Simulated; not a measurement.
# EuCo2As2 (I4/mmm): electron–phonon coupling and resistivity

Aim: how strongly do electrons couple to phonons in EuCo2As2 (I4/mmm), and what resistivity does that give?

Calculated with an electronic-structure code; DFT PBEsol, scalar-relativistic, plane waves, PAW; PAW set soft_1.

Experimental background.

“Enhanced moments of Eu in single crystals of the metallic helical antiferromagnet EuCo2-yAs2” (2018, arxiv:1801.08941) reports for EuCo2As2, by heat capacity (Sn-flux-grown crystal #2, EuCo1.99(2)As2): Sommerfeld coefficient γ (electronic coefficient from Debye plus linear term fit, 100-280 K) 15 ± 2 mJ/(mol K²).

## (1) The starting structure

It takes space group I4/mmm (No. 139, tetragonal). Conventional cell: a = 4.024 Å, b = 4.024 Å, c = 10.417 Å, α = 90.00°, β = 90.00°, γ = 90.00°. Nearest to Eu lie 10 As at 3.20 to 3.75 Å and 8 Co at 3.29 Å. Nearest to Co lie 4 As at 2.32 Å and 4 Co at 2.85 Å and 4 Eu at 3.29 Å. Nearest to As lie 4 Co at 2.32 Å and 5 As at 2.92 to 3.65 Å and 5 Eu at 3.20 to 3.75 Å. Farther neighbours are not listed.

## (2) Relaxing cell and atoms

Lattice constant and positions set the bands and the force constants, so the cell is relaxed first.

Input file input.yaml:

```yaml
crystal:
  lattice:
    - [-2.01194419, 2.01194419, 5.20845008]
    - [2.01194419, -2.01194419, 5.20845008]
    - [2.01194419, 2.01194419, -5.20845008]
  atoms:
    - { symbol: Eu, position: [0.0, 0.0, 0.0], spin: 7.36 }
    - { symbol: Co, position: [0.75, 0.25, 0.5], spin: 0.79 }
    - { symbol: Co, position: [0.25, 0.75, 0.5], spin: 0.79 }
    - { symbol: As, position: [0.36007149, 0.36007149, 0.0] }
    - { symbol: As, position: [0.63992851, 0.63992851, 0.0] }
kpoints:
  mp_grid: { grid: [10, 10, 10] }
hamiltonian:
  xc: pbesol
  pseudopotentials: { kind: paw, paw: { folder: soft_1 }, xc_functional: pbe }
scf:
  occupations: { method: gaussian, width: 0.1 }
output:
  forces: true
  stress: true
  eigenvalues: true
  populations: true
magnetization:
  spin_polarized: true
relax:
  adjacent_minimum: "off"
  f_tol: 0.005
  max_steps: 80
  cell: { stress_tol: 0.05 }
```

Command:

```sh
$ dft run input.yaml --threads 8 --pin off --max-ram 20480MiB --backend cpu --events-out ev --progress --plain --runs-dir out
```

Numbers of over 12 decimals in the logs are rounded to 6 here.

The program printed:

```text
Warning: where an SCF of this run starts from atoms to list the orders of its open shells, Eu (site 0, from 0) starts with 6.35 μB on its 4f shell and 0.65 μB on its 5d shell, in the place of the 7.36 μB that the deck gives it: its open shells can hold no more by Hund's first rule. To start from spheres of the given moment, type scf.initial_density.shell_occupations: []
basis.fft_grid_basis auto: the FFT boxes are laid along the combinations [[1, 0, 1], [0, 1, 1], [0, 0, 1]] of the cell's own vectors, 4.024, 4.024 and 5.935 Å long. The dense box has 27×27×40 points. Along the cell's own vectors, as sized, it would have 40×40×40, 2.19 times as many. Of the 16 symmetry operations that the crystal satisfies within crystal.symmetry.tolerance (time reversal apart; of a slab, those that k [...]
Eu: projections on atomic orbitals take those of the free atom [Kr 4d10] 4f7 5s2 5p6 5d0 6s2, of charge +0.00 (hamiltonian.pseudopotentials.projection_atoms); the dataset's partial waves leave at most 1.1e-3 of an orbital's norm unspanned inside its sphere
Engine: dft, aarch64-unknown-linux-gnu
Pseudopotentials: kind: paw
Pseudopotential: Eu, paw, valence charge 17, recommended cutoff 420 eV (normal), soft_1/Eu.paw
Pseudopotential: Co, paw, valence charge 17, recommended cutoff 420 eV (normal), soft_1/Co.paw
Pseudopotential: As, paw, valence charge 15, recommended cutoff 420 eV (normal), soft_1/As.paw
Functional definition: PBEsol
  exchange = pbesol_x
  correlation = pbesol_c
Crystal: 5 atoms, lattice volume = 84.334 Å³
Basis set: ecut = 420 eV, 1645 PW (Γ), FFT grids on a1+a3, a2+a3, a3, exchange–correlation on 54×54×80 points (8 copies of the dense FFT grid, shifted against one another)
Bands: 54, of which v1, the nominal top of the filled ones, is band 41 counted from 1 (40 counted from 0)
Symmetry: 16 space group operations
Space group: I4/mmm (ITA 139), of the structure as read, at distance tolerance 4.4e-5 Å
Magnetic group: BNS 139.531 (UNI 1191), of the structure as read, at distance tolerance 4.4e-5 Å
k-points: 102 of 1000
Non-local potential: Eu, projectors of the file, l = 0: 3, l = 1: 2, l = 2: 2, l = 3: 3
Non-local potential: Co, projectors of the file, l = 0: 3, l = 1: 2, l = 2: 3, l = 3: 1
Non-local potential: As, projectors of the file, l = 0: 2, l = 1: 2, l = 2: 3, l = 3: 1
PAW form: soft (Blöchl's): semilocal exchange-correlation on the pseudo side does not see the compensation charge
PAW frozen core: Eu, regenerated for the run's functional, and the local potential with it (the file was generated under x = pbe(κ = 0.804, μ = 0.219515), c = pbe(β = 0.066725))
PAW frozen core: Co, regenerated for the run's functional, and the local potential with it (the file was generated under x = pbe(κ = 0.804, μ = 0.219515), c = pbe(β = 0.066725))
PAW frozen core: As, regenerated for the run's functional, and the local potential with it (the file was generated under x = pbe(κ = 0.804, μ = 0.219515), c = pbe(β = 0.066725))
PAW one-centre angular grid: Eu, 590 points (default); XC on 64 Gauss nodes
PAW one-centre angular grid: Co, 590 points (default); XC on 64 Gauss nodes
PAW one-centre angular grid: As, 590 points (default); XC on 64 Gauss nodes
Initial density: superposition of atomic densities (chi_scale 0.1, normalization cell)
Starting moments: Σ|m| = 8.94 μB on 3 of 5 sites
Initial wavefunctions: pseudopotential atomic-orbital guess
Functional: x = pbesol(κ = 0.804, μ = 0.123457), c = pbesol(β = 0.046)
iter 1 solved again at ethr=9.03e-4 eV; its pass at ethr=3.10e-3 eV (dr2=7.31e-1 eV) is discarded
SCF iter   1: F=—  HF=-28476.882300 eV  |F-HF|=—  |Δ(HF+E_count)|=         —  Δρ=2.27e-2 (↑1.83e-2 ↓2.27e-2)  dr2=7.45e-1  dr2_m=1.55e-1  M=8.300 μB ∫|m|=8.403 μB  β_m=0.30  ethr=9.03e-4  ⟨swp⟩=1.1  Hψ=50142  notcnv=0
Mixer restart at iter 1: flushing history
preconditioner: auto → Kerker (q_TF=auto, 2.710 Å⁻¹)  [metal: Δε(μ)=0.001 eV  Ē_g=9.129 eV  σ=0.100 eV  W_gap=0.00  n_scr=32 (ndim 8)  ℏωp=26.5 eV  f_vac=0.000  D(μ)=6.98/eV (n_scr^D=78)]
spin=Collinear: Kerker preconditioning applied to the charge; magnetization (m = ρ↑ − ρ↓) channel mixes plain (no charge-response kernel on spin).
SCF iter   2: F=—  HF=-28477.451440 eV  |F-HF|=—  |Δ(HF+E_count)|=   5.69e-1  Δρ=2.46e-2 (↑2.46e-2 ↓1.74e-2)  dr2=1.59e0  dr2_m=8.06e-2  M=8.324 μB ∫|m|=8.414 μB  β_m=0.43  ethr=9.03e-4  ⟨swp⟩=2.7  Hψ=17330  notcnv=0
SCF iter   3: F=—  HF=-28479.059620 eV  |F-HF|=—  |Δ(HF+E_count)|=    1.61e0  Δρ=1.99e-2 (↑1.99e-2 ↓1.55e-2)  dr2=1.59e0  dr2_m=3.20e-2  M=8.326 μB ∫|m|=8.416 μB  β_m=0.40  ethr=9.03e-4  ⟨swp⟩=2.6  Hψ=17954  notcnv=0  defer=739
SCF iter   4: F=—  HF=-28480.284914 eV  |F-HF|=—  |Δ(HF+E_count)|=    1.23e0  Δρ=1.05e-2 (↑1.05e-2 ↓8.71e-3)  dr2=6.52e-1  dr2_m=1.15e-2  M=8.342 μB ∫|m|=8.437 μB  β_m=0.64  ethr=9.03e-4  ⟨swp⟩=3.0  Hψ=17818  notcnv=0  defer=750
SCF iter   5: F=—  HF=-28480.391389 eV  |F-HF|=—  |Δ(HF+E_count)|=   1.06e-1  Δρ=1.17e-2 (↑1.17e-2 ↓8.91e-3)  dr2=2.03e-1  dr2_m=2.06e-3  M=8.350 μB ∫|m|=8.463 μB  β_m=0.79  ethr=8.05e-4  ⟨swp⟩=3.0  Hψ=20151  notcnv=0  defer=698
SCF iter   6: F=—  HF=-28480.467189 eV  |F-HF|=—  |Δ(HF+E_count)|=         —  Δρ=6.91e-3 (↑6.91e-3 ↓1.41e-3)  dr2=4.51e-2  dr2_m=8.36e-3  M=8.367 μB ∫|m|=8.480 μB  β_m=0.79  ethr=2.51e-4  ⟨swp⟩=2.5  Hψ=17501  notcnv=0  defer=701
Mixer restart at iter 6: flushing history
SCF iter   7: F=—  HF=-28480.496487 eV  |F-HF|=—  |Δ(HF+E_count)|=   2.93e-2  Δρ=2.26e-3 (↑2.26e-3 ↓1.23e-3)  dr2=7.79e-3  dr2_m=1.03e-3  M=8.368 μB ∫|m|=8.480 μB  β_m=0.65  ethr=5.56e-5  ⟨swp⟩=3.1  Hψ=22547  notcnv=0  defer=722
SCF iter   8: F=—  HF=-28480.483631 eV  |F-HF|=—  |Δ(HF+E_count)|=   1.29e-2  Δρ=1.99e-3 (↑1.99e-3 ↓8.30e-4)  dr2=6.99e-3  dr2_m=4.02e-4  M=8.380 μB ∫|m|=8.494 μB  β_m=0.83  ethr=9.62e-6  ⟨swp⟩=3.0  Hψ=20720  notcnv=0  defer=720
SCF iter   9: F=—  HF=-28480.489465 eV  |F-HF|=—  |Δ(HF+E_count)|=   5.83e-3  Δρ=2.38e-3 (↑2.38e-3 ↓1.79e-3)  dr2=1.00e-2  dr2_m=3.17e-4  M=8.398 μB ∫|m|=8.513 μB  β_m=0.60  ethr=8.63e-6  ⟨swp⟩=2.0  Hψ=21254  notcnv=0  defer=719
SCF iter  10: F=—  HF=-28480.488135 eV  |F-HF|=—  |Δ(HF+E_count)|=   1.33e-3  Δρ=5.10e-4 (↑5.10e-4 ↓3.00e-4)  dr2=1.11e-3  dr2_m=1.98e-5  M=8.400 μB ∫|m|=8.516 μB  β_m=0.79  ethr=8.63e-6  ⟨swp⟩=2.0  Hψ=19147  notcnv=0  defer=719
SCF iter  11: F=—  HF=-28480.488025 eV  |F-HF|=—  |Δ(HF+E_count)|=   1.10e-4  Δρ=3.30e-4 (↑3.30e-4 ↓2.68e-4)  dr2=2.37e-4  dr2_m=2.16e-6  M=8.401 μB ∫|m|=8.517 μB  β_m=0.89  ethr=1.37e-6  ⟨swp⟩=2.0  Hψ=17418  notcnv=0  defer=719
[...]
SCF iter   6: F=—  HF=-28480.538130 eV  |F-HF|=—  |Δ(HF+E_count)|=   1.01e-2  Δρ=5.42e-3 (↑2.25e-3 ↓5.42e-3)  dr2=2.43e-2  dr2_m=2.12e-3  M=5.413 μB ∫|m|=8.252 μB  β_m=0.60  ethr=1.30e-6  ⟨swp⟩=3.0  Hψ=23562  notcnv=0  defer=382
SCF iter   7: F=—  HF=-28480.526858 eV  |F-HF|=—  |Δ(HF+E_count)|=   1.13e-2  Δρ=1.94e-4 (↑9.50e-5 ↓1.94e-4)  dr2=4.70e-5  dr2_m=4.31e-6  M=5.418 μB ∫|m|=8.258 μB  β_m=0.80  ethr=1.30e-6  ⟨swp⟩=3.0  Hψ=23409  notcnv=0  defer=160
SCF iter   8: F=—  HF=-28480.526909 eV  |F-HF|=—  |Δ(HF+E_count)|=         —  Δρ=1.31e-4 (↑1.22e-4 ↓1.31e-4)  dr2=4.72e-5  dr2_m=6.15e-7  M=5.419 μB ∫|m|=8.257 μB  ethr=5.80e-8  ⟨swp⟩=1.8  Hψ=14426  notcnv=0  defer=157
Mixer restart at iter 8: flushing history
SCF iter   9: F=—  HF=-28480.559301 eV  |F-HF|=—  |Δ(HF+E_count)|=         —  Δρ=9.78e-6 (↑9.78e-6 ↓8.57e-6)  dr2=1.91e-7  dr2_m=1.33e-8  M=8.203 μB ∫|m|=8.327 μB  β_m=0.80  ethr=2.57e-9  ⟨swp⟩=3.0  Hψ=28830  notcnv=0
SCF iter  10: F=—  HF=-28480.559302 eV  |F-HF|=—  |Δ(HF+E_count)|=   1.02e-6  Δρ=2.66e-5 (↑2.66e-5 ↓2.32e-5)  dr2=1.40e-6  dr2_m=2.44e-8  M=8.203 μB ∫|m|=8.327 μB  β_m=0.80  ethr=2.36e-10  ⟨swp⟩=2.5  Hψ=21818  notcnv=0
SCF iter  11: F=—  HF=-28480.559303 eV  |F-HF|=—  |Δ(HF+E_count)|=   6.11e-7  Δρ=1.36e-5 (↑7.79e-6 ↓1.36e-5)  dr2=4.40e-7  dr2_m=6.94e-9  M=8.203 μB ∫|m|=8.327 μB  β_m=0.90  ethr=2.36e-10  ⟨swp⟩=2.0  Hψ=19352  notcnv=0
SCF iter  12: F=—  HF=-28480.559304 eV  |F-HF|=—  |Δ(HF+E_count)|=   8.29e-7  Δρ=1.60e-5 (↑1.17e-5 ↓1.60e-5)  dr2=7.47e-7  dr2_m=8.65e-9  M=8.203 μB ∫|m|=8.327 μB  β_m=0.95  ethr=2.36e-10  ⟨swp⟩=2.0  Hψ=14314  notcnv=0
SCF iter  13: F=—  HF=-28480.559304 eV  |F-HF|=—  |Δ(HF+E_count)|=   2.87e-7  Δρ=8.52e-6 (↑8.52e-6 ↓4.08e-6)  dr2=7.73e-8  dr2_m=5.07e-9  M=8.203 μB ∫|m|=8.326 μB  β_m=0.85  ethr=2.36e-10  ⟨swp⟩=2.2  Hψ=19422  notcnv=0
SCF iter  14: F=—  HF=-28480.559304 eV  |F-HF|=—  |Δ(HF+E_count)|=   1.24e-7  Δρ=6.81e-6 (↑5.60e-6 ↓6.81e-6)  dr2=1.14e-7  dr2_m=1.80e-9  M=8.203 μB ∫|m|=8.327 μB  β_m=0.71  ethr=9.54e-11  ⟨swp⟩=2.0  Hψ=19361  notcnv=0
SCF iter  15: F=—  HF=-28480.559304 eV  |F-HF|=—  |Δ(HF+E_count)|=   6.50e-8  Δρ=3.54e-6 (↑3.25e-6 ↓3.54e-6)  dr2=3.09e-8  dr2_m=7.98e-10  M=8.203 μB ∫|m|=8.326 μB  β_m=0.86  ethr=9.54e-11  ⟨swp⟩=2.0  Hψ=14368  notcnv=0
SCF iter  16: F=—  HF=-28480.559304 eV  |F-HF|=—  |Δ(HF+E_count)|=   1.92e-8  Δρ=1.79e-6 (↑1.79e-6 ↓1.51e-6)  dr2=6.38e-9  dr2_m=3.35e-10  M=8.203 μB ∫|m|=8.326 μB  β_m=0.81  ethr=3.82e-11  ⟨swp⟩=2.0  Hψ=14360  notcnv=0
SCF iter  17: F=—  HF=-28480.559304 eV  |F-HF|=—  |Δ(HF+E_count)|=   2.98e-9  Δρ=7.67e-7 (↑7.67e-7 ↓6.31e-7)  dr2=1.23e-9  dr2_m=6.44e-11  M=8.203 μB ∫|m|=8.326 μB  β_m=0.91  ethr=7.88e-12  ⟨swp⟩=2.0  Hψ=17185  notcnv=0
SCF iter  18: F=—  HF=-28480.559304 eV  |F-HF|=—  |Δ(HF+E_count)|=   1.36e-9  Δρ=4.27e-7 (↑3.44e-7 ↓4.27e-7)  dr2=4.50e-10  dr2_m=7.13e-12  M=8.203 μB ∫|m|=8.326 μB  β_m=0.95  ethr=1.51e-12  ⟨swp⟩=2.0  Hψ=17676  notcnv=0
SCF iter  19: F=—  HF=-28480.559304 eV  |F-HF|=—  |Δ(HF+E_count)|=  4.40e-10  Δρ=1.91e-7 (↑1.91e-7 ↓1.22e-7)  dr2=4.36e-11  dr2_m=6.16e-12  M=8.203 μB ∫|m|=8.326 μB  β_m=0.98  ethr=1.00e-12  ⟨swp⟩=2.0  Hψ=18368  notcnv=0
SCF iter  20: F=—  HF=-28480.559304 eV  |F-HF|=—  |Δ(HF+E_count)|=  8.00e-11  Δρ=4.07e-8 (↑4.07e-8 ↓3.67e-8)  dr2=3.32e-12  dr2_m=1.65e-13  M=8.203 μB ∫|m|=8.326 μB  β_m=0.99  ethr=1.00e-12  ⟨swp⟩=1.5  Hψ=11321  notcnv=0
SCF iter  21: F=-28480.559304 eV  HF=-28480.559304 eV  |F-HF|=1.09e-11  |Δ(HF+E_count)|=  7.28e-12  Δρ=1.10e-7 (↑1.10e-7 ↓1.10e-8)  dr2=9.53e-12  dr2_m=2.28e-12  M=8.203 μB ∫|m|=8.326 μB  ethr=1.00e-12  ⟨swp⟩=4.9  Hψ=43710  notcnv=0
SCF 6 converged in 21 iterations: F = -28480.559304 eV  dr2 = 9.53e-12
relax step   6: F+E_penalty+E_count = -28480.55930415 eV  Δ(F+E_penalty+E_count) = +1.837e-3 eV  max|allowed force component| = 6.471e-4 eV/Å  Δτ_max = 0.0000 Å  P = -0.010 GPa  Ω = 79.962 Å³  stress off target by 1.77e-2 GPa  SCF on the basis re-selected at this cell (its energy is not comparable with the rows above)  (21 SCF iters)
basis re-selected at this cell: Δ(F+E_penalty+E_count) = +1.837e-3 eV, ΔP = -0.014 GPa vs the last step (what re-selecting the basis moved, of the pressure what is left beyond the Pulay correction that the steps carried, after the strain that the cell walked since its last selection, with what the two solves' SCF thresholds leave and, on support functions, any second-order correction that the steps lacked; it is no m [...]
SCF converged after 21 iterations
Magnetization: 8.2026 μB (44.6013 up, 36.3987 down)
Absolute magnetization: 8.3281 μB (∫|ρ↑−ρ↓|, with the PAW one-centre terms)
Spin contamination: 0.0399 ħ² per cell (⟨S²⟩ above its minimum at these occupations)
Per-site moments (μB) at R_I (Å): [(6.642031, 1.285869), (0.666069, 0.949822), (0.666069, 0.949822), (-0.00319708, 0.949822), (-0.00319708, 0.949822)]
Free energy (F): -28480.559304 eV
Harris-Foulkes:  -28480.559304 eV  (|F-HF|=1.09e-11)
Internal energy: -28480.538843 eV  (E = F + TS)
E sigma→0 (E₀):  -28480.549073 eV
Entropy (-TS):   -0.020462 eV (-4.092 meV/atom)
Fermi energy:    15.745605 eV
--- Per-component energies (eV) ---
  E_band       = -828.369370
  E_kinetic    = 1093.443075
  E_local      = -11869.944100  (includes V_loc(G=0)·N_el)
  E_nonlocal   = 763.312928
  E_hartree    = 5723.141359
  E_xc         = -476.654148
  E_vxc        = -565.348258  (∫ρ·V_xc dr)
  E_paw        = -13390.297537  (= ΣΔE_a)
  E_vpaw       = -1696.115800  (= ΣTr[D̂ρ^β])
  E_aug_tail   = -0.000034  (compensation charges beyond the density's cutoff)
  E_ewald      = -10326.437812
  E_core_change = 2.897426  (= ΣΔE_core)
  E_smearing   = -0.020462  (= −TS)
  E_closure    = -0.000000  (closes the sum)
  Σ components = -28480.559304   (vs F -28480.559304, Δ=0.00e0)
--- Forces (eV/Å), atoms counted from 1 ---
  atom   1  Eu    -0.00000000     0.00000000     0.00000000
  atom   2  Co     0.00000000     0.00000000     0.00000000
  atom   3  Co     0.00000000     0.00000000     0.00000000
  atom   4  As     0.00000000     0.00000000     0.00064714
  atom   5  As     0.00000000     0.00000000    -0.00064714
  max |Σ_I F_I| component: 1.30e-18 eV/Å
--- Stress (GPa, compression-positive) ---
       -0.017689      -0.000000       0.000000
       -0.000000      -0.017689      -0.000000
        0.000000       0.000000       0.004254
  P = ⅓ Tr σ = -0.0104 GPa (-0.104 kbar)
--- Band table (eV; the first three rows and the last of 204) ---
  k-point 0 ↑: bands = [... 37 lower, 15.2344, 15.2344, 15.2478, 15.3820, 15.4296, 15.4759, 15.4875, 15.4875, ... 9 higher]
  k-point 1 ↑: bands = [... 37 lower, 15.1346, 15.2481, 15.3002, 15.3946, 15.4395, 15.4738, 15.4813, 15.5100, ... 9 higher]
  k-point 2 ↑: bands = [... 37 lower, 15.2427, 15.3025, 15.3333, 15.4106, 15.4533, 15.4712, 15.4801, 15.4948, ... 9 higher]
  k-point 101 ↓: bands = [... 37 lower, 16.7317, 17.1171, 18.4887, 18.4887, 18.8796, 19.2596, 19.5681, 19.5681, ... 9 higher]
--- Relaxed structure (5 steps of the walk, 5 accepted, 1 SCFs on fresh bases) ---
  F+E_penalty+E_count = -28480.55930415 eV   max|allowed force component| = 6.471e-4 eV/Å   (the final SCF, on the basis selected at the relaxed cell)
  cell:  # Å, volume = 79.9618 Å³
    - [-1.977838, 1.977838, 5.110236]
    - [1.977838, -1.977838, 5.110236]
    - [1.977838, 1.977838, -5.110236]
  atoms:
    - { symbol: Eu, position: [-1.2854012829663117e-19, -1.2854012829663084e-19, 0] }
    - { symbol: Co, position: [0.750000, 0.250000, 0.500000] }
    - { symbol: Co, position: [0.250000, 0.750000, 0.500000] }
    - { symbol: As, position: [0.365360, 0.365360, 0] }
    - { symbol: As, position: [0.634640, 0.634640, 0] }
--- Löwdin populations: 5 sites ---
  site symbol       q [e]    m [muB]
     0     Eu     17.3161     6.8827
     1     Co     16.4911     0.6634
     2     Co     16.4911     0.6634
     3     As     15.1134     0.0081
     4     As     15.1134     0.0081
  spilling = 0.005862 (of n_electrons = 81.000000)
```

Elapsed: 90 s, on 8 threads of Arm Neoverse V1, shared host; peak memory 1.3 GiB.

The steps of the relaxation:

```
step  energy less that of the first step (eV)  largest force component (eV/Å)  pressure (GPa)  volume (Å³)
   1                                   0.0000                          0.2084           -4.08        84.33
   2                                  -0.0700                          0.1581            0.39        79.32
   3                                  -0.0728                          0.0163           -0.30        80.15
   4                                  -0.0731                          0.0067           -0.07        79.99
   5                                  -0.0731                          0.0003            0.00        79.96
  6*                                  -0.0713                          0.0006           -0.01        79.96
```

Relaxation steps marked * repeat the geometry before them on a plane-wave basis chosen anew for their cell, so energy and pressure can jump there.

Forces are held to the 16 operations that the run works with; a distortion that breaks them can't arise in this run.

```
conventional cell, symmetrised  before   after  change
                         a (Å)   4.024   3.956  -1.7 %
                         b (Å)   4.024   3.956  -1.7 %
                         c (Å)  10.417  10.220  -1.9 %
              volume (Å³/atom)   16.87   15.99  -5.2 %
```

The atoms that moved most (Å, as changes of fractional coordinates times the final cell):

```
atom     dx     dy      dz  length
 As5  0.000  0.000  -0.054   0.054
 As4  0.000  0.000   0.054   0.054
```

The relaxed structure:

```cif
data_structure
_symmetry_space_group_name_H-M 'P 1'
_symmetry_Int_Tables_number 1
_cell_length_a 5.8256
_cell_length_b 5.8256
_cell_length_c 5.8256
_cell_angle_alpha 140.307
_cell_angle_beta 140.307
_cell_angle_gamma 57.388
_cell_volume 79.96
loop_
_atom_site_label
_atom_site_type_symbol
_atom_site_fract_x
_atom_site_fract_y
_atom_site_fract_z
_atom_site_occupancy
Eu1 Eu 0.00000 0.00000 0.00000 1
Co2 Co 0.75000 0.25000 0.50000 1
Co3 Co 0.25000 0.75000 0.50000 1
As4 As 0.36536 0.36536 0.00000 1
As5 As 0.63464 0.63464 0.00000 1
```

This step gave:

| Item | Value |
| --- | --- |
| magnetization | 8.203 μB |
| absolute magnetization | 8.328 μB |
| site moments | 6.642, 0.6661, 0.6661, -0.003197, -0.003197 μB |
| pressure | -0.01037 GPa |
| volume per atom | 15.99 Å³/atom |
| metallic on mesh | yes |
| gap on the k-mesh | 0 eV |

The largest force is now 6.5e-4 eV/Å and the largest stress component 0.018 GPa.

## (3) Tight relaxation

Phonons are second derivatives about the minimum, so the remaining forces must be small: the thresholds are tightened.

input.yaml, the sections that differ from step 2:

```yaml
crystal:
  lattice:
    - [-1.9778379038, 1.9778379038, 5.1102359399]
    - [1.9778379038, -1.9778379038, 5.1102359399]
    - [1.9778379038, 1.9778379038, -5.1102359399]
  atoms:
    - { symbol: Eu, position: [0.0, 0.0, 0.0], spin: 7.31 }
    - { symbol: Co, position: [0.75, 0.25, 0.5], spin: 0.73 }
    - { symbol: Co, position: [0.25, 0.75, 0.5], spin: 0.73 }
    - { symbol: As, position: [0.3653597201, 0.3653597201, 0.0] }
    - { symbol: As, position: [0.6346402799, 0.6346402799, 0.0] }
scf:
  occupations: { method: gaussian, width: 0.15 }
relax:
  adjacent_minimum: "off"
  f_tol: 0.001
  max_steps: 60
  cell: { stress_tol: 0.01 }
# kpoints, hamiltonian, output, magnetization: as in step 2
```

The program printed:

```text
[the first part of the log is left out]
  atom   4  As     0.00000000     0.00000000    -0.00086045
  atom   5  As     0.00000000     0.00000000     0.00086045
  max |Σ_I F_I| component: 1.52e-18 eV/Å
--- Stress (GPa, compression-positive) ---
       -0.004210      -0.000000       0.000000
       -0.000000      -0.004210       0.000000
        0.000000       0.000000      -0.002573
  P = ⅓ Tr σ = -0.0037 GPa (-0.037 kbar)
--- Band table (eV; the first three rows and the last of 204) ---
[...]
- [1.977162, -1.977162, 5.113586]
    - [1.977162, 1.977162, -5.113586]
  atoms:
    - { symbol: Eu, position: [0, 0, 0] }
    - { symbol: Co, position: [0.75, 0.250000, 0.5] }
    - { symbol: Co, position: [0.250000, 0.75, 0.5] }
    - { symbol: As, position: [0.365400, 0.365400, 0] }
    - { symbol: As, position: [0.634600, 0.634600, 0] }
--- Löwdin populations: 5 sites ---
  site symbol       q [e]    m [muB]
     0     Eu     17.3159     6.8766
     1     Co     16.4912     0.6584
     2     Co     16.4912     0.6584
     3     As     15.1133     0.0076
     4     As     15.1133     0.0076
  spilling = 0.005866 (of n_electrons = 81.000000)
```

Wall time 57 s (8 threads); peak memory 1.3 GiB.

Little changed from the start: no atom moved by 0.005 Å and no cell edge by 0.1 %.

Numbers from this step:

* magnetization: 8.186 μB
* absolute magnetization: 8.311 μB
* site moments: 6.638, 0.6611, 0.6611, -0.003367, -0.003367 μB
* pressure: -0.003664 GPa

The largest force is now 8.6e-4 eV/Å and the largest stress component 0.0042 GPa, small enough for phonons.

[end of part 1 of 5]

[Logs are printed without paths, hosts, clocks, repeated set-up lines and the standing remarks that a program may print on its own settings, such as how far it seeks lower states.]

[Hosts, paths, dates, database ids (printed as entryN), source tags and the programs' standing remarks are cut or masked in the printed files.]
